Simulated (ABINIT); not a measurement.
# Excitons of TiO2 (Rutile): kernels and approximations

Aim: follow the lowest exciton of TiO2 (Rutile) as the mesh is refined.

Main program and level: ABINIT 10.8.3; LDA and many-body steps on it, plane waves.

Report form: the programs' logs are mostly left out.

### Step 1. Set-up

It takes space group P4_2/mnm (No. 136, tetragonal). Conventional cell: a = 4.592 Å, b = 4.592 Å, c = 2.957 Å, α = 90.00°, β = 90.00°, γ = 90.00°. Ti has 6 O at 1.95 to 1.98 Å nearest. Nearest to O lie 3 Ti at 1.95 to 1.98 Å. Farther neighbours and most contacts between anions are not listed.

Coordinates:

```cif
data_structure
_symmetry_space_group_name_H-M 'P4_2/mnm'
_symmetry_Int_Tables_number 136
_cell_length_a 4.5922
_cell_length_b 4.5922
_cell_length_c 2.9574
_cell_angle_alpha 90.000
_cell_angle_beta 90.000
_cell_angle_gamma 90.000
_cell_volume 62.37
loop_
_atom_site_label
_atom_site_type_symbol
_atom_site_symmetry_multiplicity
_atom_site_Wyckoff_symbol
_atom_site_fract_x
_atom_site_fract_y
_atom_site_fract_z
_atom_site_occupancy
Ti1 Ti 2 a 0.00000 0.00000 0.00000 1
O1 O 4 f 0.30496 0.30496 0.00000 1
```

The cell and positions come from the Crystallography Open Database and are kept as given unless a step says otherwise.

### Step 2. Empty states on the mesh, 4×4×4 mesh, 106 bands

This step: ABINIT 10.8.3; DFT, LDA, plane waves, norm-conserving pseudopotentials.

The sums over transitions need many empty states on a uniform mesh; this step solves for them.

Contents of run.abi:

```
acell 3*1.0 Angstrom
rprim 
  4.592200000000 0.000000000000 0.000000000000
  0.000000000000 4.592200000000 0.000000000000
  0.000000000000 0.000000000000 2.957400000000
ntypat 2
znucl 22 8
natom 6
typat 1 1 2 2 2 2
xred 
  0.000000000000 0.000000000000 0.000000000000
  0.500000000000 0.500000000000 0.500000000000
  0.304960000000 0.304960000000 0.000000000000
  0.195040000000 0.804960000000 0.500000000000
  0.695040000000 0.695040000000 0.000000000000
  0.804960000000 0.195040000000 0.500000000000
pp_dirpath "pseudos"
pseudos "Ti.upf, O.upf"
ecut 38
ngkpt 4 4 4
nshiftk 1
shiftk 0 0 0
kptopt 1
chksymbreak 0
iscf -2
irdden 1
istwfk *1
nband 106
nbdbuf 8
tolwfr 1e-09
nstep 60
prtvol 0
indata_prefix "in"
outdata_prefix "out"
tmpdata_prefix "tmp"
```

The run is started by

```
$ OMP_NUM_THREADS=1 mpirun -n 4 abinit run.abi > log
```

Wall time 72 s (4 MPI ranks of Arm Neoverse V1, shared host); peak memory 0.42 GiB; 4.8 min of CPU time.

This step gave:

```yaml
gap: 1.836 eV
k_of_the_valence_top: 0, 0, 0
k_of_the_conduction_bottom: 0, 0, 0
least_direct_gap: 1.836 eV
k_points_computed: 18
lowest_point_of_the_top_converged_band_above_the_valence_top: 52.7384 eV
```

On this mesh the gap is 1.836 eV.

The density comes from a self-consistent run that is not shown.

### Step 3. Screening, 4×4×4 mesh, 98 bands, screening to 130.6 eV

The RPA dielectric matrix is built and inverted for each q.

This step: RPA screening on LDA, plane waves, norm-conserving pseudopotentials.

run.abi: that of step 2 with these lines changed.

```diff
@@ -24,10 +24,11 @@
 chksymbreak 0
-iscf -2
-irdden 1
 istwfk *1
-nband 106
-nbdbuf 8
-tolwfr 1e-09
-nstep 60
-prtvol 0
+occopt 1
+irdwfk 1
+optdriver 3
+nband 98
+ecuteps 4.8
+inclvkb 2
+awtr 1
+symchi 1
 indata_prefix "in"
```

Elapsed: 3 min, on 4 MPI ranks; peak memory 2.1 GiB; 12 min of CPU time.

This step gave:

```
ε∞ with local fields, on this mesh, along the program's q direction : 8.926
the same without local fields                                       : 9.331
plasma frequency                                                    : 32.58 eV
plane waves in the screening matrix                                 : 201
```

Local fields lower ε∞ by 4 %. On a Γ-centred mesh this coarse the value itself is usually too large, while a short band sum pulls it down.

### Step 4. Self-energy, 4×4×4 mesh, 98 bands, screening to 130.6 eV

The self-energy is evaluated for the states that the input lists, and the levels follow from it, in one-shot runs by the linearised quasiparticle equation.

This step: G0W0 on LDA, plane waves, norm-conserving pseudopotentials.

run.abi: that of step 3 with these lines changed.

```diff
@@ -27,8 +27,15 @@
 irdwfk 1
-optdriver 3
+optdriver 4
 nband 98
+gwcalctyp 0
+ecutsigx 38
+symsigma 1
+nkptgw 1
+kptgw 
+  0.0000000000 0.0000000000 0.0000000000
+bdgw 
+  22 26
 ecuteps 4.8
-inclvkb 2
-awtr 1
-symchi 1
+irdscr 1
+ppmodel 1
 indata_prefix "in"
```

Run time: 8.4 s. Hardware: 4 MPI ranks; peak memory 1.2 GiB; 33 s of CPU time.

This step gave:

```yaml
g0w0_gap_on_the_points_computed: 3.439 eV
starting_gap_on_the_mesh: 1.836 eV
k_of_the_valence_top: 0, 0, 0
k_of_the_conduction_bottom: 0, 0, 0
least_direct_g0w0_gap_on_the_computed_points: 3.439 eV
```

The gap on the mesh goes from 1.84 eV to 3.44 eV, a correction of +1.60 eV.

The gap opens by 1.603 eV; the next steps shift the empty bands rigidly by 1.603 eV.

### Step 5. Excitons

Light makes an electron and a hole together. The Bethe-Salpeter equation adds their screened attraction and their exchange, in a window of bands around the gap.

This step: Bethe-Salpeter equation on LDA with a scissors shift, plane waves, norm-conserving pseudopotentials.

run.abi: that of step 4 with these lines changed.

```diff
@@ -27,15 +27,17 @@
 irdwfk 1
-optdriver 4
-nband 98
-gwcalctyp 0
-ecutsigx 38
-symsigma 1
-nkptgw 1
-kptgw 
-  0.0000000000 0.0000000000 0.0000000000
-bdgw 
-  22 26
-ecuteps 4.8
+optdriver 99
+bs_calctype 1
+mbpt_sciss 1.603 eV
+bs_loband 19
+nband 30
+bs_exchange_term 1
+bs_coulomb_term 11
+bs_coupling 0
+bs_algorithm 1
+bs_freq_mesh 0 6 0.05 eV
+zcut 0.1 eV
+ecuteps 3
+ecutwfn 19
+inclvkb 2
 irdscr 1
-ppmodel 1
 indata_prefix "in"
```

Elapsed: 2.9 min, on 4 MPI ranks; peak memory 0.6 GiB; 11 min of CPU time.

This step gave:

| Item | Value |
| --- | --- |
| direct gap of the transition levels | 3.439 eV |
| transitions in the window | 2304 |
| first strong exciton (over a fiftieth of the strongest listed) | 3.588 eV |
| lowest state | 3.142 eV |
| binding of the lowest state below the direct gap | 0.2967 eV |
| Coulomb term of one mesh cell | 0.2888 eV |

The binding is 1.0 times the screened Coulomb term of one mesh cell (0.29 eV), so it is not shown settled.

The lowest state lies at 3.142 eV, 0.297 eV under the direct gap.

Lines within 3 meV are set at the lowest of them, and the highest group, which the list may cut short, is left out. Exciton lines, with heights relative to the strongest:

| position (eV) | lines merged | oscillator strength, relative |
| --- | --- | --- |
| 3.142 | 1 | 0.0 |
| 3.421 | 1 | 0.0 |
| 3.560 | 1 | 0.2 |
| 3.588 | 2 | 100 |
| 3.660 | 1 | 0.1 |
| 3.666 | 2 | 7.8 |
| 3.694 | 1 | 0.1 |
| 3.744 | 2 | 32 |
| 3.752 | 1 | 0.0 |
| 3.759 | 1 | 0.0 |
| 3.785 | 2 | 0.2 |

The ε₂ has structure finer than the step of the table below, so its rows give means over 0.2 eV, whole bins alone (the curve runs from 0 to 5.95 eV). Peaks (eV: height): BSE 4.20: 17.8; no electron-hole interaction 4.55: 14.4, 5.30: 11.5, 5.90: 11.0; Kohn-Sham, no shift 2.95: 14.3, 3.70: 11.5, 4.30: 10.9.

Mean over the three Cartesian directions of q; broadening 0.1 eV; transition window only. Limits: finite bands, cutoff and mesh; coarse k mesh; exciton not shown settled in the k mesh. ε₂ against photon energy; means over each step:

| photon energy (eV) | BSE | no electron-hole interaction | Kohn-Sham, no shift |
| --- | --- | --- | --- |
| 0.2 | 0.00667 | 0.00479 | 0.0156 |
| 0.4 | 0.0135 | 0.00970 | 0.0321 |
| 0.6 | 0.0207 | 0.0148 | 0.0501 |
| 0.8 | 0.0284 | 0.0202 | 0.0709 |
| 1.0 | 0.0369 | 0.0260 | 0.0960 |
| 1.2 | 0.0465 | 0.0324 | 0.128 |
| 1.4 | 0.0575 | 0.0395 | 0.171 |
| 1.6 | 0.0706 | 0.0477 | 0.234 |
| 1.8 | 0.0864 | 0.0572 | 0.336 |
| 2.0 | 0.106 | 0.0686 | 0.546 |
| 2.2 | 0.131 | 0.0823 | 1.27 |
| 2.4 | 0.165 | 0.0995 | 2.28 |
| 2.6 | 0.212 | 0.121 | 4.78 |
| 2.8 | 0.282 | 0.151 | 9.07 |
| 3.0 | 0.394 | 0.191 | 13.2 |
| 3.2 | 0.607 | 0.252 | 8.55 |
| 3.4 | 1.18 | 0.351 | 7.52 |
| 3.6 | 2.86 | 0.557 | 10.7 |
| 3.8 | 6.96 | 1.27 | 10.1 |
| 4.0 | 11.3 | 2.28 | 8.29 |
| 4.2 | 16.4 | 4.73 | 9.89 |
| 4.4 | 11.0 | 8.98 | 10.2 |
| 4.6 | 8.30 | 13.2 | 8.57 |
| 4.8 | 8.90 | 8.61 | 6.49 |
| 5.0 | 8.58 | 7.50 | 5.13 |
| 5.2 | 7.97 | 10.6 | 3.41 |
| 5.4 | 8.53 | 10.2 | 2.59 |
| 5.6 | 8.72 | 8.30 | 2.20 |
| 5.8 | 6.48 | 9.86 | 2.90 |

### Step 6. Model screening

run.abi: that of step 5 with these lines changed.

```diff
@@ -30,6 +30,6 @@
 mbpt_sciss 1.603 eV
-bs_loband 19
-nband 30
+bs_loband 23
+nband 25
 bs_exchange_term 1
-bs_coulomb_term 11
+bs_coulomb_term 21
 bs_coupling 0
@@ -41,3 +41,4 @@
 inclvkb 2
-irdscr 1
+mdf_epsinf 8.93
+irdden 1
 indata_prefix "in"
```

Run time: 5.5 s. Hardware: 4 MPI ranks; peak memory 0.5 GiB.

Numbers from this step:

```
direct gap of the transition levels                            : 3.439 eV
transitions in the window                                      : 128
first strong exciton (over a fiftieth of the strongest listed) : 3.629 eV
lowest state                                                   : 3.171 eV
binding of the lowest state below the direct gap               : 0.2677 eV
Coulomb term of one mesh cell                                  : 0.2888 eV
```

The binding is 0.93 times the screened Coulomb term of one mesh cell (0.29 eV), so it is not shown settled.

The lowest state lies at 3.171 eV, 0.268 eV under the direct gap.

Mean over the three Cartesian directions of q; broadening 0.1 eV; transition window only. Limits: finite bands, cutoff and mesh; coarse k mesh; exciton not shown settled in the k mesh. Table of ε₂ by photon energy; read off at these points:

| photon energy (eV) | BSE | no electron-hole interaction | Kohn-Sham, no shift |
| --- | --- | --- | --- |
| 0.00 | 0 | 0 | 0 |
| 0.15 | 0.00137 | 0.0011 | 0.0041 |
| 0.30 | 0.00277 | 0.00223 | 0.00833 |
| 0.50 | 0.0047 | 0.00373 | 0.0145 |
| 0.65 | 0.0062 | 0.00493 | 0.0197 |
| 0.80 | 0.00783 | 0.00623 | 0.0257 |
| 0.95 | 0.00963 | 0.0076 | 0.0329 |
| 1.15 | 0.0123 | 0.0096 | 0.0450 |
| 1.30 | 0.0145 | 0.0113 | 0.0571 |
| 1.45 | 0.0171 | 0.0132 | 0.0733 |
| 1.60 | 0.0200 | 0.0153 | 0.0963 |
| 1.75 | 0.0235 | 0.0177 | 0.131 |
| 1.95 | 0.0291 | 0.0216 | 0.221 |
| 2.10 | 0.0344 | 0.0250 | 0.393 |
| 2.25 | 0.041 | 0.0292 | 1.02 |
| 2.40 | 0.0494 | 0.0343 | 1.23 |
| 2.55 | 0.0602 | 0.0406 | 1.83 |
| 2.75 | 0.0809 | 0.0518 | 4.37 |
| 2.90 | 0.104 | 0.0632 | 6.60 |
| 3.05 | 0.140 | 0.0789 | 5.30 |
| 3.20 | 0.199 | 0.101 | 2.66 |
| 3.40 | 0.387 | 0.151 | 2.83 |
| 3.55 | 0.903 | 0.224 | 2.21 |
| 3.70 | 1.58 | 0.391 | 1.31 |
| 3.85 | 2.59 | 1.000 | 0.747 |
| 4.00 | 5.03 | 1.24 | 0.829 |
| 4.20 | 4.94 | 2.60 | 0.452 |
| 4.25 | 5.73 | 3.83 | 0.336 |
| 4.35 | 5.16 | 4.40 | 0.240 |
| 4.50 | 2.71 | 6.56 | 0.154 |
| 4.65 | 2.76 | 5.38 | 0.0983 |
| 4.75 | 3.15 | 3.04 | 0.0799 |
| 4.80 | 3.12 | 2.67 | 0.073 |
| 5.00 | 1.03 | 2.82 | 0.0537 |
| 5.15 | 0.822 | 2.26 | 0.0443 |
| 5.30 | 0.584 | 1.32 | 0.0373 |
| 5.45 | 0.735 | 0.758 | 0.0319 |
| 5.65 | 0.224 | 0.986 | 0.0263 |
| 5.80 | 0.152 | 0.464 | 0.0231 |
| 5.95 | 0.0978 | 0.243 | 0.0204 |

### Step 7. Empty states on the mesh, 4×4×6 mesh, 36 bands

This step: DFT, LDA, plane waves, norm-conserving pseudopotentials.

run.abi: that of step 6 with these lines changed.

```diff
@@ -19,3 +19,3 @@
 ecut 38
-ngkpt 4 4 4
+ngkpt 4 4 6
 nshiftk 1
@@ -24,21 +24,10 @@
 chksymbreak 0
+iscf -2
+irdden 1
 istwfk *1
-occopt 1
-irdwfk 1
-optdriver 99
-bs_calctype 1
-mbpt_sciss 1.603 eV
-bs_loband 23
-nband 25
-bs_exchange_term 1
-bs_coulomb_term 21
-bs_coupling 0
-bs_algorithm 1
-bs_freq_mesh 0 6 0.05 eV
-zcut 0.1 eV
-ecuteps 3
-ecutwfn 19
-inclvkb 2
-mdf_epsinf 8.93
-irdden 1
+nband 36
+nbdbuf 4
+tolwfr 1e-09
+nstep 60
+prtvol 0
 indata_prefix "in"
```

The job ended after 23 s (4 MPI ranks; peak memory 0.32 GiB).

This step gave:

```
gap                                                           : 1.836 eV
k of the valence top                                          : 0, 0, 0
k of the conduction bottom                                    : 0, 0, 0
least direct gap                                              : 1.836 eV
k points computed                                             : 24
lowest point of the top converged band, above the valence top : 5.065 eV
```

On this mesh the gap is 1.836 eV.

### Step 8. k mesh (4×4×6)

This step: Bethe-Salpeter equation on LDA with a scissors shift, plane waves, norm-conserving pseudopotentials.

run.abi: that of step 7 with these lines changed.

```diff
@@ -24,10 +24,21 @@
 chksymbreak 0
-iscf -2
+istwfk *1
+occopt 1
+irdwfk 1
+optdriver 99
+bs_calctype 1
+mbpt_sciss 1.603 eV
+bs_loband 23
+nband 25
+bs_exchange_term 1
+bs_coulomb_term 21
+bs_coupling 0
+bs_algorithm 1
+bs_freq_mesh 0 6 0.05 eV
+zcut 0.1 eV
+ecuteps 3
+ecutwfn 19
+inclvkb 2
+mdf_epsinf 8.93
 irdden 1
-istwfk *1
-nband 36
-nbdbuf 4
-tolwfr 1e-09
-nstep 60
-prtvol 0
 indata_prefix "in"
```

The job ended after 7.1 s (4 MPI ranks; peak memory 0.59 GiB; 28 s of CPU time).

This step gave:

```
direct gap of the transition levels                            : 3.439 eV
transitions in the window                                      : 192
first strong exciton (over a fiftieth of the strongest listed) : 3.645 eV
lowest state                                                   : 3.186 eV
binding of the lowest state below the direct gap               : 0.2530 eV
Coulomb term of one mesh cell                                  : 0.2523 eV
```

The binding is 1.0 times the screened Coulomb term of one mesh cell (0.25 eV), so it is not shown settled.

The lowest state lies at 3.186 eV, 0.253 eV under the direct gap.

The window of bands is narrower than in the first exciton run, so this row is not like for like with it.

### Step 9. Empty states on the mesh, 6×6×8 mesh, 36 bands

This step: DFT, LDA, plane waves, norm-conserving pseudopotentials.

run.abi: that of step 8 with these lines changed.

```diff
@@ -19,3 +19,3 @@
 ecut 38
-ngkpt 4 4 6
+ngkpt 6 6 8
 nshiftk 1
@@ -24,21 +24,10 @@
 chksymbreak 0
+iscf -2
+irdden 1
 istwfk *1
-occopt 1
-irdwfk 1
-optdriver 99
-bs_calctype 1
-mbpt_sciss 1.603 eV
-bs_loband 23
-nband 25
-bs_exchange_term 1
-bs_coulomb_term 21
-bs_coupling 0
-bs_algorithm 1
-bs_freq_mesh 0 6 0.05 eV
-zcut 0.1 eV
-ecuteps 3
-ecutwfn 19
-inclvkb 2
-mdf_epsinf 8.93
-irdden 1
+nband 36
+nbdbuf 4
+tolwfr 1e-09
+nstep 60
+prtvol 0
 indata_prefix "in"
```

It took 49 s on 4 MPI ranks; peak memory 0.39 GiB.

Numbers from this step:

| Property | Result |
| --- | --- |
| gap | 1.836 eV |
| k of the valence top | 0, 0, 0 |
| k of the conduction bottom | 0, 0, 0 |
| least direct gap | 1.836 eV |
| k points computed | 50 |
| lowest point of the top converged band, above the valence top | 5.052 eV |

On this mesh the gap is 1.836 eV.

### Step 10. k mesh (6×6×8)

This step: Bethe-Salpeter equation on LDA with a scissors shift, plane waves, norm-conserving pseudopotentials.

run.abi: that of step 9 with these lines changed.

```diff
@@ -24,10 +24,21 @@
 chksymbreak 0
-iscf -2
+istwfk *1
+occopt 1
+irdwfk 1
+optdriver 99
+bs_calctype 1
+mbpt_sciss 1.603 eV
+bs_loband 23
+nband 25
+bs_exchange_term 1
+bs_coulomb_term 21
+bs_coupling 0
+bs_algorithm 1
+bs_freq_mesh 0 6 0.05 eV
+zcut 0.1 eV
+ecuteps 3
+ecutwfn 19
+inclvkb 2
+mdf_epsinf 8.93
 irdden 1
-istwfk *1
-nband 36
-nbdbuf 4
-tolwfr 1e-09
-nstep 60
-prtvol 0
 indata_prefix "in"
```

Run time: 20 s. Hardware: 4 MPI ranks; peak memory 1 GiB; 80 s of CPU time.

Numbers from this step:

```yaml
direct_gap_of_the_transition_levels: 3.439 eV
transitions_in_the_window: 576
first_strong_exciton_over_a_fiftieth_of_the_strongest_listed: 3.500 eV
lowest_state: 3.253 eV
binding_of_the_lowest_state_below_the_direct_gap: 0.1858 eV
coulomb_term_of_one_mesh_cell: 0.1749 eV
```

The binding is 1.1 times the screened Coulomb term of one mesh cell (0.17 eV), so it is not shown settled.

The lowest state lies at 3.253 eV, 0.186 eV under the direct gap.

Mean over the three Cartesian directions of q; broadening 0.1 eV; transition window only. Limits: finite bands, cutoff and mesh; exciton not shown settled in the k mesh. The ε₂ by photon energy; read off at these points:

| photon energy (eV) | BSE | no electron-hole interaction | Kohn-Sham, no shift |
| --- | --- | --- | --- |
| 0.000 | 0 | 0 | 0 |
| 0.250 | 0.00227 | 0.00187 | 0.00683 |
| 0.500 | 0.00467 | 0.0038 | 0.0143 |
| 0.750 | 0.00723 | 0.00587 | 0.0231 |
| 1.000 | 0.0102 | 0.0082 | 0.0344 |
| 1.250 | 0.0136 | 0.0108 | 0.0502 |
| 1.500 | 0.0177 | 0.0139 | 0.0746 |
| 1.750 | 0.0229 | 0.0178 | 0.118 |
| 2.000 | 0.0297 | 0.0226 | 0.236 |
| 2.250 | 0.0391 | 0.0290 | 0.437 |
| 2.500 | 0.0527 | 0.0377 | 1.41 |
| 2.750 | 0.0739 | 0.0501 | 3.83 |
| 2.900 | 0.0930 | 0.0606 | 6.74 |
| 3.000 | 0.110 | 0.0694 | 5.07 |
| 3.250 | 0.187 | 0.102 | 4.30 |
| 3.500 | 0.450 | 0.172 | 3.54 |
| 3.750 | 0.963 | 0.354 | 1.26 |
| 4.000 | 4.53 | 0.759 | 0.545 |
| 4.200 | 6.62 | 2.76 | 0.307 |
| 4.250 | 6.57 | 3.29 | 0.275 |
| 4.500 | 3.84 | 6.75 | 0.129 |
| 4.600 | 4.53 | 5.13 | 0.103 |
| 4.750 | 3.34 | 5.33 | 0.0792 |
| 5.000 | 2.13 | 4.09 | 0.0557 |
| 5.250 | 0.723 | 2.06 | 0.0417 |
| 5.500 | 0.360 | 0.752 | 0.0324 |
| 5.750 | 0.170 | 0.357 | 0.0259 |

The window of bands is narrower than in the first exciton run, so this row is not like for like with it.

### Step 11. Empty states on the mesh, 6×6×10 mesh, 36 bands

This step: DFT, LDA, plane waves, norm-conserving pseudopotentials.

run.abi: that of step 10 with these lines changed.

```diff
@@ -19,3 +19,3 @@
 ecut 38
-ngkpt 6 6 8
+ngkpt 6 6 10
 nshiftk 1
@@ -24,21 +24,10 @@
 chksymbreak 0
+iscf -2
+irdden 1
 istwfk *1
-occopt 1
-irdwfk 1
-optdriver 99
-bs_calctype 1
-mbpt_sciss 1.603 eV
-bs_loband 23
-nband 25
-bs_exchange_term 1
-bs_coulomb_term 21
-bs_coupling 0
-bs_algorithm 1
-bs_freq_mesh 0 6 0.05 eV
-zcut 0.1 eV
-ecuteps 3
-ecutwfn 19
-inclvkb 2
-mdf_epsinf 8.93
-irdden 1
+nband 36
+nbdbuf 4
+tolwfr 1e-09
+nstep 60
+prtvol 0
 indata_prefix "in"
```

Elapsed: 57 s, on 4 MPI ranks; peak memory 0.41 GiB; 3.8 min of CPU time.

This step gave:

- gap: 1.836 eV
- k of the valence top: 0, 0, 0
- k of the conduction bottom: 0, 0, 0
- least direct gap: 1.836 eV
- k points computed: 60
- lowest point of the top converged band, above the valence top: 5.051 eV

On this mesh the gap is 1.836 eV.

### Step 12. k mesh (6×6×10)

This step: Bethe-Salpeter equation on LDA with a scissors shift, plane waves, norm-conserving pseudopotentials.

run.abi: that of step 11 with these lines changed.

```diff
@@ -24,10 +24,21 @@
 chksymbreak 0
-iscf -2
+istwfk *1
+occopt 1
+irdwfk 1
+optdriver 99
+bs_calctype 1
+mbpt_sciss 1.603 eV
+bs_loband 23
+nband 25
+bs_exchange_term 1
+bs_coulomb_term 21
+bs_coupling 0
+bs_algorithm 1
+bs_freq_mesh 0 6 0.05 eV
+zcut 0.1 eV
+ecuteps 3
+ecutwfn 19
+inclvkb 2
+mdf_epsinf 8.93
 irdden 1
-istwfk *1
-nband 36
-nbdbuf 4
-tolwfr 1e-09
-nstep 60
-prtvol 0
 indata_prefix "in"
```

Run time: 32 s. Hardware: 4 MPI ranks; peak memory 1.2 GiB.

This step gave:

```
direct gap of the transition levels                            : 3.439 eV
transitions in the window                                      : 720
first strong exciton (over a fiftieth of the strongest listed) : 3.512 eV
lowest state                                                   : 3.265 eV
binding of the lowest state below the direct gap               : 0.1741 eV
Coulomb term of one mesh cell                                  : 0.1624 eV
```

The binding is 1.1 times the screened Coulomb term of one mesh cell (0.16 eV), so it is not shown settled.

The lowest state lies at 3.265 eV, 0.174 eV under the direct gap.

Mean over the three Cartesian directions of q; broadening 0.1 eV; transition window only. Limits: finite bands, cutoff and mesh; exciton not shown settled in the k mesh. Table of ε₂ by photon energy; read off at these points:

| photon energy (eV) | BSE | no electron-hole interaction | Kohn-Sham, no shift |
| --- | --- | --- | --- |
| 0.000 | 0 | 0 | 0 |
| 0.250 | 0.00227 | 0.00183 | 0.0068 |
| 0.500 | 0.00463 | 0.0038 | 0.0142 |
| 0.750 | 0.0072 | 0.00587 | 0.0230 |
| 1.000 | 0.0101 | 0.00817 | 0.0344 |
| 1.250 | 0.0135 | 0.0108 | 0.0502 |
| 1.500 | 0.0176 | 0.0139 | 0.0747 |
| 1.750 | 0.0228 | 0.0177 | 0.118 |
| 2.000 | 0.0296 | 0.0225 | 0.230 |
| 2.250 | 0.039 | 0.0289 | 0.451 |
| 2.500 | 0.0526 | 0.0376 | 1.45 |
| 2.750 | 0.0737 | 0.0501 | 4.34 |
| 2.900 | 0.0928 | 0.0606 | 7.32 |
| 3.000 | 0.110 | 0.0694 | 5.92 |
| 3.250 | 0.185 | 0.102 | 3.70 |
| 3.500 | 0.437 | 0.171 | 3.01 |
| 3.750 | 1.05 | 0.349 | 1.28 |
| 4.000 | 3.78 | 0.856 | 0.646 |
| 4.200 | 6.87 | 2.22 | 0.300 |
| 4.250 | 6.48 | 2.67 | 0.264 |
| 4.500 | 3.70 | 7.33 | 0.125 |
| 4.750 | 3.68 | 4.41 | 0.0771 |
| 5.000 | 1.71 | 3.88 | 0.0544 |
| 5.250 | 0.688 | 1.89 | 0.0407 |
| 5.500 | 0.387 | 0.808 | 0.0316 |
| 5.750 | 0.168 | 0.357 | 0.0253 |

The window of bands is narrower than in the first exciton run, so this row is not like for like with it.

[end of part 1 of 2]

[Paths, hosts, dates, memory and timing lines, banners, echoed tables and standing remarks are left out of the program output.]

[Logs are printed without paths, hosts, clocks, repeated set-up lines and the standing remarks that a program may print on its own settings, such as how far it seeks lower states.]

[Runs of the session that timed out or met a known fault of the program may be left out.]

[Hosts, paths, dates, database ids (printed as entryN), source tags and the programs' standing remarks are cut or masked in the printed files.]

[G0W0 gaps are taken among the corrected bands and points alone; a level outside them can change the order at an edge.]

[Where the unnamed code stands beside ABINIT at settings called matched, ABINIT's density can come from a denser mesh and the files from another edition; pairs whose starting gaps differed by over 0.03 eV were left out, so agreement reads better than it is.]
